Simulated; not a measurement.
# H_i (bond centre, by S) in ZnS (F-43m), charge 0

Wanted: the geometry of H_i (bond centre, by S) at charge 0 in ZnS (F-43m), and the states that it brings. We take a cell of 54 host atoms with 1 H put in.

Method: plane-wave PAW DFT, r2SCAN; relaxation and single points of a defect supercell.

### Step 1. Starting point

The cell holds 55 atoms: 27 Zn, 27 S and 1 H. Cell: a = 11.435 Å, b = 11.435 Å, c = 11.435 Å, α = 60.0°, β = 60.0°, γ = 60.0°. It derives from ZnS (space group F-43m). Nearest the centre at fractional (0.292, 0.625, 0.625): H55 at 0.00 Å, Zn35 at 1.17 Å, S10 at 1.17 Å, S28 at 2.94 Å, S16 at 2.94 Å, S12 at 2.94 Å, Zn29 at 2.94 Å, Zn33 at 2.94 Å.

Coordinates:

```xyz
55
Lattice="0.0000 8.0855 8.0855 8.0855 0.0000 8.0855 8.0855 8.0855 0.0000" Properties=species:S:1:pos:R:3 pbc="T T T"
Zn    0.0000    0.0000    0.0000
S     4.0427    4.0427    4.0427
Zn    2.6952    2.6952    0.0000
S     6.7379    6.7379    4.0427
Zn    5.3903    5.3903    0.0000
S     9.4331    9.4331    4.0427
Zn    2.6952    0.0000    2.6952
S     6.7379    4.0427    6.7379
Zn    5.3903    2.6952    2.6952
S     9.4331    6.7379    6.7379
Zn    8.0855    5.3903    2.6952
S    12.1282    9.4331    6.7379
Zn    5.3903    0.0000    5.3903
S     9.4331    4.0427    9.4331
Zn    8.0855    2.6952    5.3903
S    12.1282    6.7379    9.4331
Zn   10.7806    5.3903    5.3903
S    14.8234    9.4331    9.4331
Zn    0.0000    2.6952    2.6952
S     4.0427    6.7379    6.7379
Zn    2.6952    5.3903    2.6952
S     6.7379    9.4331    6.7379
Zn    5.3903    8.0855    2.6952
S     9.4331   12.1282    6.7379
Zn    2.6952    2.6952    5.3903
S     6.7379    6.7379    9.4331
Zn    5.3903    5.3903    5.3903
S     9.4331    9.4331    9.4331
Zn    8.0855    8.0855    5.3903
S    12.1282   12.1282    9.4331
Zn    5.3903    2.6952    8.0855
S     9.4331    6.7379   12.1282
Zn    8.0855    5.3903    8.0855
S    12.1282    9.4331   12.1282
Zn   10.7806    8.0855    8.0855
S    14.8234   12.1282   12.1282
Zn    0.0000    5.3903    5.3903
S     4.0427    9.4331    9.4331
Zn    2.6952    8.0855    5.3903
S     6.7379   12.1282    9.4331
Zn    5.3903   10.7806    5.3903
S     9.4331   14.8234    9.4331
Zn    2.6952    5.3903    8.0855
S     6.7379    9.4331   12.1282
Zn    5.3903    8.0855    8.0855
S     9.4331   12.1282   12.1282
Zn    8.0855   10.7806    8.0855
S    12.1282   14.8234   12.1282
Zn    5.3903    5.3903   10.7806
S     9.4331    9.4331   14.8234
Zn    8.0855    8.0855   10.7806
S    12.1282   12.1282   14.8234
Zn   10.7806   10.7806   10.7806
S    14.8234   14.8234   14.8234
H    10.1069    7.4117    7.4117
```

The host's dielectric constants go in as inputs: 6.09 for the electrons alone, 9.21 with the ions, computed on the host (DFPT, PBEsol, on the r2SCAN cell), and a cell off the functional's own equilibrium shifts the ionic part.

The cell's shortest repeat is 11.4 Å.

Spin is on, and the cell's moment is fixed at 1 μB.

### Step 2. Relaxing the atoms, r2SCAN

Random displacements of about 0.05 Å break the site symmetry at the start, so that the relaxation can reach a distorted minimum if there is one. Forces are taken at one point at (¼, ¼, ¼). The electron count is odd, so at least one spin is unpaired; this run locks the moment at 1 μB.

q0_M1.relax/input.yaml

```yaml
crystal:
  lattice:
    - [0.0, 2.69516123, 2.69516123]
    - [2.69516123, 0.0, 2.69516123]
    - [2.69516123, 2.69516123, 0.0]
  atoms:
    - { symbol: Zn, position: [0.0, 0.0, 0.0] }
    - { symbol: S, position: [0.75, 0.75, 0.75] }
  supercell: [3, 3, 3]
  defects: [{ interstitial: { symbol: H, position: [0.291667, 0.625, 0.625] } }]
basis:
  ecutwfc: 500
  xc_grid: 2
hamiltonian:
  xc: r2scan
  pseudopotentials: { kind: paw, paw: { folder: soft_1 } }
kpoints:
  mp_grid: { grid: [1, 1, 1], shift: [0.25, 0.25, 0.25] }
magnetization:
  spin_polarized: true
  initial_magnetization: 1
  spin_locking: { lock_magnetization: hard }
scf:
  occupations: { method: fixed }
  max_iter: 100
output:
  forces: true
  charged_corrections: { epsilon: 6.09, static_epsilon: 9.21 }
relax:
  f_tol: 0.02
  max_steps: 80
  random_displacement: { amplitude: 0.05, seed: 409 }
checkpoint:
  write: "../q0_M1.relax.run"
  compress: false
  write_wavefunctions: true
  write_every: 100000
```

Run with:

```
> dft run input.yaml --threads 4 --pin off --max-ram 15073MiB --backend cpu --events-out ev --progress --plain --runs-dir out
```

Numbers of over 12 decimals in the logs are rounded to 6 here.

Log:

```text
[... repeated set-up lines and file paths are left out, and long positions are rounded to six places ...]
Warning: This run holds its total moment fixed (magnetization.spin_locking.lock_magnetization: hard) and mixes its density by anderson or broyden (scf.mixing.algorithm, typed or taken by auto). [...]
Engine: dft, aarch64-unknown-linux-gnu
Pseudopotentials: kind: paw
Pseudopotential: Zn, paw, valence charge 12, recommended cutoff 500 eV (meta_gga), soft_1/Zn.paw
Pseudopotential: S, paw, valence charge 6, recommended cutoff 500 eV (meta_gga), soft_1/S.paw
Pseudopotential: H, paw, valence charge 1, recommended cutoff 500 eV (meta_gga), soft_1/H.paw
Functional definition: r2SCAN
  parameter k0 = 0.174
  parameter k1 = 0.065
  parameter a1 = 4.9479
  exchange = r2scan_x(k0 = k0, k1 = k1, a1 = a1)
  correlation = r2scan_c
Crystal: 55 atoms, lattice volume = 1057.178 Å³
Basis set: ecut = 500 eV, 26813 PW (Γ), exchange–correlation on 180×180×180 points (8 copies of the dense FFT grid, shifted against one another)
Bands: 299, of which v1, the nominal top of the filled ones, is band 244 counted from 1 (243 counted from 0)
Symmetry: 1 space group operations
k-points: 1
Non-local potential: Zn, projectors of the file, l = 0: 2, l = 1: 2, l = 2: 3, l = 3: 1
Non-local potential: S, projectors of the file, l = 0: 2, l = 1: 2, l = 2: 1
Non-local potential: H, projectors of the file, l = 0: 2, l = 1: 1
PAW form: soft (Blöchl's): semilocal exchange-correlation on the pseudo side does not see the compensation charge
PAW frozen core: Zn, regenerated for the run's functional (the file was generated under x = pbe(κ = 0.804, μ = 0.219515), c = pbe(β = 0.066725))
PAW frozen core: S, regenerated for the run's functional (the file was generated under x = pbe(κ = 0.804, μ = 0.219515), c = pbe(β = 0.066725))
PAW one-centre angular grid: Zn, 590 points (default); XC on 160 Gauss nodes
PAW one-centre angular grid: S, 302 points (default); XC on 160 Gauss nodes
PAW one-centre angular grid: H, 302 points (default); XC on 160 Gauss nodes
Initial density: superposition of atomic densities (chi_scale 0.1, normalization cell, long waves kept (reshape's long-wave potential 0.02 eV rms))
Starting moments: Σ|m| = 1 μB on 55 of 55 sites
Initial wavefunctions: pseudopotential atomic-orbital guess
Functional: x = r2scan, c = r2scan; τ floored in thin density (d = 2e-4 eV/Å³)
SCF iter   1: F=—  HF=-114310.171548 eV  |F-HF|=—  |Δ(HF+E_count)|=         —  Δρ=2.84e-2 (↑2.62e-2 ↓2.84e-2)  dr2=1.81e1  dr2_τ=1.36e-1  dr2_m=1.66e-2  M=1.000 μB ∫|m|=1.000 μB  β_m=1.20  ethr=3.10e-3  ⟨swp⟩=5.0  Hψ=2566  notcnv=0  defer=98
preconditioner: auto → Resta (q_TF=auto, 2.398 Å⁻¹)  ε∞=5.4  [insulator: Δε(μ)=0.590 eV  Ē_g=12.052 eV  n_scr=258 (ndim 8)  ℏωp=25.2 eV  f_vac=0.000  ε∞_Penn≈5.4]
spin=Collinear: Resta preconditioning applied to the charge; magnetization (m = ρ↑ − ρ↓) channel mixes plain (no charge-response kernel on spin).
SCF iter   2: F=—  HF=-114308.579799 eV  |F-HF|=—  |Δ(HF+E_count)|=    1.59e0  Δρ=1.61e-2 (↑1.61e-2 ↓1.59e-2)  dr2=7.19e0  dr2_τ=1.54e-2  dr2_m=8.71e-4  M=1.000 μB ∫|m|=1.033 μB  β_m=1.20  ethr=3.10e-3  ⟨swp⟩=3.0  Hψ=1005  notcnv=0  defer=106  κ⁻¹=1.0e0(r=1)
SCF iter   3: F=—  HF=-114308.306508 eV  |F-HF|=—  |Δ(HF+E_count)|=   2.73e-1  Δρ=5.96e-3 (↑5.93e-3 ↓5.96e-3)  dr2=1.29e0  dr2_τ=3.80e-3  dr2_m=1.26e-3  M=1.000 μB ∫|m|=1.076 μB  β_m=1.20  ethr=1.48e-3  ⟨swp⟩=3.0  Hψ=990  notcnv=0  defer=107  κ⁻¹=3.7e-2(r=2)
SCF iter   4: F=—  HF=-114308.274275 eV  |F-HF|=—  |Δ(HF+E_count)|=   3.22e-2  Δρ=2.28e-3 (↑2.02e-3 ↓2.28e-3)  dr2=1.90e-1  dr2_τ=8.55e-4  dr2_m=1.06e-3  M=1.000 μB ∫|m|=1.093 μB  β_m=1.20  ethr=2.66e-4  ⟨swp⟩=3.0  Hψ=1530  notcnv=0  defer=107  κ⁻¹=8.3e-3(r=3)
SCF iter   5: F=—  HF=-114308.315473 eV  |F-HF|=—  |Δ(HF+E_count)|=   4.12e-2  Δρ=1.39e-3 (↑1.39e-3 ↓1.28e-3)  dr2=5.46e-2  dr2_τ=3.03e-4  dr2_m=6.03e-4  M=1.000 μB ∫|m|=1.083 μB  β_m=1.20  ethr=3.89e-5  ⟨swp⟩=3.5  Hψ=1071  notcnv=0  defer=107  κ⁻¹=5.3e-3(r=4)
SCF iter   6: F=—  HF=-114308.328804 eV  |F-HF|=—  |Δ(HF+E_count)|=   1.33e-2  Δρ=8.04e-4 (↑7.99e-4 ↓8.04e-4)  dr2=2.39e-2  dr2_τ=8.77e-5  dr2_m=1.33e-4  M=1.000 μB ∫|m|=1.079 μB  β_m=1.20  ethr=1.12e-5  ⟨swp⟩=3.5  Hψ=1209  notcnv=0  defer=107  κ⁻¹=3.2e-4(r=5)
SCF iter   7: F=—  HF=-114308.327893 eV  |F-HF|=—  |Δ(HF+E_count)|=   9.11e-4  Δρ=5.19e-4 (↑5.19e-4 ↓4.55e-4)  dr2=6.49e-3  dr2_τ=3.44e-5  dr2_m=1.10e-4  M=1.000 μB ∫|m|=1.081 μB  β_m=1.20  ethr=4.91e-6  ⟨swp⟩=3.5  Hψ=1208  notcnv=0  defer=107  κ⁻¹=2.4e-4(r=6)
SCF iter   8: F=—  HF=-114308.329021 eV  |F-HF|=—  |Δ(HF+E_count)|=   1.13e-3  Δρ=2.42e-4 (↑2.42e-4 ↓1.43e-4)  dr2=1.95e-3  dr2_τ=1.87e-5  dr2_m=1.28e-4  M=1.000 μB ∫|m|=1.081 μB  β_m=1.20  ethr=1.33e-6  ⟨swp⟩=2.0  Hψ=1116  notcnv=0  defer=107  κ⁻¹=6.9e-5(r=7)
SCF iter   9: F=—  HF=-114308.329247 eV  |F-HF|=—  |Δ(HF+E_count)|=   2.26e-4  Δρ=1.26e-4 (↑1.26e-4 ↓1.19e-4)  dr2=4.83e-4  dr2_τ=2.93e-6  dr2_m=3.95e-6  M=1.000 μB ∫|m|=1.080 μB  β_m=1.20  ethr=4.01e-7  ⟨swp⟩=3.0  Hψ=1237  notcnv=0  defer=107  κ⁻¹=8.4e-6(r=8)
SCF iter  10: F=—  HF=-114308.329679 eV  |F-HF|=—  |Δ(HF+E_count)|=   4.32e-4  Δρ=6.40e-5 (↑6.40e-5 ↓5.96e-5)  dr2=1.08e-4  dr2_τ=6.96e-7  dr2_m=2.29e-6  M=1.000 μB ∫|m|=1.080 μB  β_m=1.20  ethr=9.92e-8  ⟨swp⟩=3.0  Hψ=1019  notcnv=0  defer=107  κ⁻¹=7.6e-6(r=8)
SCF iter  11: F=—  HF=-114308.329798 eV  |F-HF|=—  |Δ(HF+E_count)|=   1.19e-4  Δρ=4.01e-5 (↑4.01e-5 ↓3.66e-5)  dr2=4.32e-5  dr2_τ=1.73e-7  dr2_m=2.19e-7  M=1.000 μB ∫|m|=1.080 μB  β_m=1.20  ethr=2.22e-8  ⟨swp⟩=2.5  Hψ=984  notcnv=0  defer=107  κ⁻¹=1.0e-5(r=8)
SCF iter  12: F=—  HF=-114308.329765 eV  |F-HF|=—  |Δ(HF+E_count)|=   3.30e-5  Δρ=1.72e-5 (↑1.63e-5 ↓1.72e-5)  dr2=1.19e-5  dr2_τ=6.18e-8  dr2_m=2.53e-7  M=1.000 μB ∫|m|=1.080 μB  β_m=1.20  ethr=8.88e-9  ⟨swp⟩=2.0  Hψ=943  notcnv=0  defer=107  κ⁻¹=5.0e-5(r=8)
SCF iter  13: F=-114308.329761 eV  HF=-114308.329758 eV  |F-HF|=3.05e-6  |Δ(HF+E_count)|=   7.52e-6  Δρ=1.05e-5 (↑1.05e-5 ↓1.03e-5)  dr2=1.60e-6  dr2_τ=9.94e-9  dr2_m=4.26e-8  M=1.000 μB ∫|m|=1.080 μB  ethr=2.05e-9  ⟨swp⟩=4.5  Hψ=2068  notcnv=0
SCF 1 converged in 13 iterations: F = -114308.329761 eV  dr2 = 1.60e-6
  greatest PAW one-centre occupation: 0.985 electrons in one spin orbital (limit 2), on the Zn atom at site 34 (counted from 0), in its partial waves of l = 2
relax step   1: F+E_penalty+E_count = -114308.32976058 eV  Δ(F+E_penalty+E_count) = +0.000e0 eV  max|allowed force component| = 1.149e1 eV/Å  Δτ_max = 0.0000 Å  (13 SCF iters, dr2 threshold 1.00e-5 eV, accepted)
[...]
relax step   6: F+E_penalty+E_count = -114313.90911900 eV  Δ(F+E_penalty+E_count) = -4.624e-2 eV  max|allowed force component| = 6.478e-2 eV/Å  Δτ_max = 0.1893 Å  (8 SCF iters, dr2 threshold 1.01e-5 eV, accepted)
relax step   7: F+E_penalty+E_count = -114313.91136694 eV  Δ(F+E_penalty+E_count) = -2.248e-3 eV  max|allowed force component| = 2.314e-2 eV/Å  Δτ_max = 0.0388 Å  (10 SCF iters, accepted)
SCF iter   1: F=—  HF=-114313.909904 eV  |F-HF|=—  |Δ(HF+E_count)|=         —  Δρ=1.53e-4 (↑1.53e-4 ↓1.21e-4)  dr2=4.59e-4  dr2_τ=3.04e-4  dr2_m=2.73e-5  M=1.000 μB ∫|m|=1.126 μB  β_m=1.20  ethr=7.40e-7  ⟨swp⟩=5.5  Hψ=1634  notcnv=0  defer=107
SCF iter   2: F=—  HF=-114313.911108 eV  |F-HF|=—  |Δ(HF+E_count)|=   1.20e-3  Δρ=9.20e-5 (↑9.20e-5 ↓8.90e-5)  dr2=1.89e-4  dr2_τ=7.93e-7  dr2_m=5.76e-7  M=1.000 μB ∫|m|=1.126 μB  β_m=1.20  ethr=9.43e-8  ⟨swp⟩=2.5  Hψ=1142  notcnv=0  defer=107  κ⁻¹=1.0e0(r=1)
SCF iter   3: F=—  HF=-114313.911107 eV  |F-HF|=—  |Δ(HF+E_count)|=   1.05e-6  Δρ=6.16e-5 (↑6.05e-5 ↓6.16e-5)  dr2=9.24e-5  dr2_τ=2.71e-7  dr2_m=4.42e-8  M=1.000 μB ∫|m|=1.126 μB  β_m=1.20  ethr=3.88e-8  ⟨swp⟩=2.0  Hψ=894  notcnv=0  defer=103  κ⁻¹=4.1e-2(r=2)
SCF iter   4: F=—  HF=-114313.911770 eV  |F-HF|=—  |Δ(HF+E_count)|=   6.62e-4  Δρ=1.18e-5 (↑9.78e-6 ↓1.18e-5)  dr2=7.14e-6  dr2_τ=1.87e-8  dr2_m=1.32e-7  M=1.000 μB ∫|m|=1.126 μB  β_m=1.20  ethr=1.90e-8  ⟨swp⟩=2.5  Hψ=958  notcnv=0  defer=101  κ⁻¹=2.8e-3(r=3)
SCF iter   5: F=—  HF=-114313.911771 eV  |F-HF|=—  |Δ(HF+E_count)|=   1.22e-6  Δρ=7.12e-6 (↑7.12e-6 ↓6.85e-6)  dr2=2.88e-6  dr2_τ=6.94e-9  dr2_m=2.28e-8  M=1.000 μB ∫|m|=1.126 μB  β_m=1.20  ethr=1.47e-9  ⟨swp⟩=2.5  Hψ=979  notcnv=0  defer=101  κ⁻¹=1.3e-3(r=4)
SCF iter   6: F=—  HF=-114313.911771 eV  |F-HF|=—  |Δ(HF+E_count)|=  7.71e-10  Δρ=3.42e-6 (↑3.42e-6 ↓3.17e-6)  dr2=5.43e-7  dr2_τ=2.27e-9  dr2_m=1.92e-8  M=1.000 μB ∫|m|=1.126 μB  β_m=1.20  ethr=5.91e-10  ⟨swp⟩=2.0  Hψ=956  notcnv=0  defer=101  κ⁻¹=6.3e-4(r=5)
SCF iter   7: F=—  HF=-114313.911771 eV  |F-HF|=—  |Δ(HF+E_count)|=   1.36e-7  Δρ=1.56e-6 (↑1.56e-6 ↓1.48e-6)  dr2=1.22e-7  dr2_τ=4.86e-10  dr2_m=5.42e-10  M=1.000 μB ∫|m|=1.126 μB  β_m=1.20  ethr=1.11e-10  ⟨swp⟩=2.5  Hψ=1197  notcnv=0  defer=101  κ⁻¹=7.3e-5(r=6)
SCF iter   8: F=-114313.911771 eV  HF=-114313.911771 eV  |F-HF|=1.52e-8  |Δ(HF+E_count)|=   4.19e-8  Δρ=8.95e-7 (↑8.95e-7 ↓8.89e-7)  dr2=3.60e-8  dr2_τ=1.52e-10  dr2_m=4.34e-10  M=1.000 μB ∫|m|=1.126 μB  ethr=2.05e-11  ⟨swp⟩=4.5  Hψ=2014  notcnv=0
SCF 8 converged in 8 iterations: F = -114313.911771 eV  dr2 = 3.60e-8
relax step   8: F+E_penalty+E_count = -114313.91177107 eV  Δ(F+E_penalty+E_count) = -4.041e-4 eV  max|allowed force component| = 4.927e-3 eV/Å  Δτ_max = 0.0131 Å  (8 SCF iters, accepted)
NSCF: frozen V_eff on 1 k-points
the band table was solved once a step of the walk had ended and its energy, with any forces and stress, was formed, with the checks that follow a solve (2659 applications of the Hamiltonian). They found nothing against the state; [...]
iter 1 solved again at ethr=7.39e-12 eV; its pass at ethr=3.10e-3 eV (dr2=3.60e-8 eV) is discarded
SCF iter   1: F=—  HF=-114313.911771 eV  |F-HF|=—  |Δ(HF+E_count)|=         —  Δρ=8.95e-7 (↑8.95e-7 ↓8.88e-7)  dr2=3.60e-8  dr2_τ=1.52e-10  dr2_m=4.33e-10  M=1.000 μB ∫|m|=1.126 μB  β_m=1.20  ethr=7.39e-12  ⟨swp⟩=1.0  Hψ=1660  notcnv=0
SCF iter   2: F=-114313.911771 eV  HF=-114313.911771 eV  |F-HF|=9.27e-9  |Δ(HF+E_count)|=   9.63e-9  Δρ=6.90e-7 (↑6.90e-7 ↓6.83e-7)  dr2=2.37e-8  dr2_τ=7.11e-11  dr2_m=1.84e-11  M=1.000 μB ∫|m|=1.126 μB  ethr=7.38e-12  ⟨swp⟩=3.5  Hψ=1522  notcnv=0
SCF 9 converged in 2 iterations: F = -114313.911771 eV  dr2 = 2.37e-8
NSCF: frozen V_eff on 1 k-points
the band table was solved once a step of the walk had ended and its energy, with any forces and stress, was formed, with the checks that follow a solve (1820 applications of the Hamiltonian). They found nothing against the state; [...]
SCF converged after 2 iterations
Stability not checked: this state was not tested for a lower state beside it, because the mixer in use, unlike msr1, does not test its closes by its own steps (another_mixer; see scf.mixing.algorithm and scf.lower_state_search)
Magnetization: 1.0000 μB (244.0000 up, 243.0000 down)
Absolute magnetization: 1.1386 μB (∫|ρ↑−ρ↓|, with the PAW one-centre terms)
Spin contamination: 0.0048 ħ² per cell (⟨S²⟩ above its minimum at these occupations)
Per-site moments (μB) at R_I (Å): [(1.2644255338700266e-5, 0.959712), (6.213234914044913e-5, 0.959322), (2.020383816151764e-5, 0.958428), [... 52 left out ...]
Free energy (F): -114313.911771 eV
Harris-Foulkes:  -114313.911771 eV  (|F-HF|=9.27e-9)
Internal energy: -114313.911771 eV  (E = F + TS)
E sigma→0 (E₀):  -114313.911771 eV
Fermi energy:    7.505184 (↑ 7.505184, ↓ 5.572055) eV
--- Per-component energies (eV) ---
  E_band       = -30.535232
  E_kinetic    = 6831.110221
  E_local      = -61379.721351  (includes V_loc(G=0)·N_el)
  E_nonlocal   = 23241.761465
  E_hartree    = 23479.414120
  E_xc         = -4170.167324
  E_vxc        = -3811.871790  (∫ρ·V_xc dr)
  E_paw        = -68402.101097  (= ΣΔE_a)
  E_vpaw       = -12055.583901  (= ΣTr[D̂ρ^β])
  E_aug_tail   = 0.001813  (compensation charges beyond the density's cutoff)
  E_vtau       = 184.940513  (kinetic-family band-sum trace: ∫τ·v_τ [+ j·A + Jᵃ·Aᵃ] dr)
  E_ewald      = -33906.315261
  E_core_change = -7.894357  (= ΣΔE_core)
  E_smearing   = -0.000000  (= −TS)
  E_closure    = -0.000000  (closes the sum)
  Σ components = -114313.911771   (vs F -114313.911771, Δ=0.00e0)
--- Forces (eV/Å), atoms counted from 1 ---
  atom   1  Zn     0.00244893    -0.00103411    -0.00118297
  atom   2  S     -0.00081983    -0.00057653     0.00328878
  [... 7 atoms left out ...]
  atom  10  S      0.00312251     0.00434378     0.00146461
  [... 1 atom left out ...]
  atom  12  S      0.00167596     0.00053740     0.00220315
  [... 3 atoms left out ...]
  atom  16  S     -0.00024205    -0.00000455     0.00178304
  atom  17  Zn    -0.00088849     0.00015732     0.00064361
  [... 10 atoms left out ...]
  atom  28  S      0.00099305    -0.00116129     0.00219553
  atom  29  Zn    -0.00026030    -0.00238637     0.00163274
  [... 3 atoms left out ...]
  atom  33  Zn    -0.00086680     0.00129055    -0.00195774
  [... 1 atom left out ...]
  atom  35  Zn    -0.00121083    -0.00014549    -0.00426960
  [... 11 atoms left out ...]
  atom  47  Zn    -0.00176693    -0.00100422    -0.00175717
  [... 7 atoms left out ...]
  atom  55  H     -0.00139293    -0.00094811    -0.00240125
  max |Σ_I F_I| component: 1.40e-3 eV/Å
--- Band table (eV) ---
  k-point 0 ↑: bands = ["-8.1052", "-7.7334", "-7.5786", "-7.4873", [... 291 left out ...] "12.9021", "12.9022", "12.9800", "12.9808"]
  k-point 0 ↓: bands = ["-8.0709", "-7.6817", "-7.4798", "-7.4798", [... 291 left out ...] "12.9083", "12.9084", "12.9942", "12.9947"]
--- Relaxed structure (8 steps of the walk, 8 accepted, 0 SCFs on fresh bases) ---
  F+E_penalty+E_count = -114313.91177107 eV   max|allowed force component| = 4.927e-3 eV/Å
  atoms:
    - { symbol: Zn, position: [0.001684, 0.000915, 0.000349] }
    - { symbol: S, position: [0.250334, 0.249750, 0.249213] }
    [... 7 atoms left out ...]
    - { symbol: S, position: [0.228292, 0.561553, 0.560842] }
    [... 1 atom left out ...]
    - { symbol: S, position: [0.250593, 0.583802, 0.922649] }
    [... 3 atoms left out ...]
    - { symbol: S, position: [0.250629, 0.923661, 0.583308] }
    - { symbol: Zn, position: [-0.011621, 0.668366, 0.667695] }
    [... 10 atoms left out ...]
    - { symbol: S, position: [0.590359, 0.583816, 0.583288] }
    - { symbol: Zn, position: [0.335144, 0.321651, 0.667750] }
    [... 3 atoms left out ...]
    - { symbol: Zn, position: [0.334993, 0.668263, 0.320842] }
    [... 1 atom left out ...]
    - { symbol: Zn, position: [0.345393, 0.678692, 0.677674] }
    [... 11 atoms left out ...]
    - { symbol: Zn, position: [0.666844, 0.334471, 0.667901] }
    [... 7 atoms left out ...]
    - { symbol: H, position: [0.286953, 0.620518, 0.618510] }
```

Wall time 11 min (4 threads of Arm Neoverse V1, shared host); peak memory 4.9 GiB.

Relaxation path:

```csv
step,energy less that of the first step (eV),largest force component (eV/Å)
1,0.0000,11.4907
2,-3.1425,5.5661
3,-4.9356,2.6456
4,-5.4359,0.6295
5,-5.5331,0.4028
6,-5.5794,0.0648
7,-5.5816,0.0231
8,-5.5820,0.0049
```

The atoms that moved most (Å, from the sites as typed, ahead of the random displacement, the mean shift of all atoms taken out):

```csv
atom,dx,dy,dz,length
S10,-0.359,-0.359,-0.358,0.621
Zn35,0.185,0.185,0.188,0.322
H55,-0.090,-0.092,-0.081,0.152
Zn33,-0.089,-0.089,0.020,0.127
Zn17,0.021,-0.087,-0.087,0.125
Zn29,-0.087,0.022,-0.086,0.124
S16,0.056,0.003,0.055,0.078
S28,0.003,0.055,0.054,0.077
```

The largest force component ends at 0.0049 eV/Å, within the tolerance of 0.02 eV/Å. The energy fell by 5.58 eV, counted from the randomly displaced start.

Neighbours of H55 at the end:

```csv
atom,distance (Å)
S10,1.637
Zn35,1.641
Zn33,2.959
Zn17,2.965
Zn29,2.967
S16,3.112
S28,3.113
S12,3.116
```

(Continued in part 2 of 2.)

[Logs are printed without paths, hosts, clocks, repeated set-up lines and the standing remarks that a program may print on its own settings, such as how far it seeks lower states.]

[Hosts, paths, dates, database ids (printed as entryN), source tags and the programs' standing remarks are cut or masked in the printed files.]

[A defect's name tells the site on which it was built; relaxed atoms can leave that site.]

[For some hosts the program warned that the k-mesh of the response run may be too coarse for force constants and the static dielectric constant; such warnings are not shown here.]
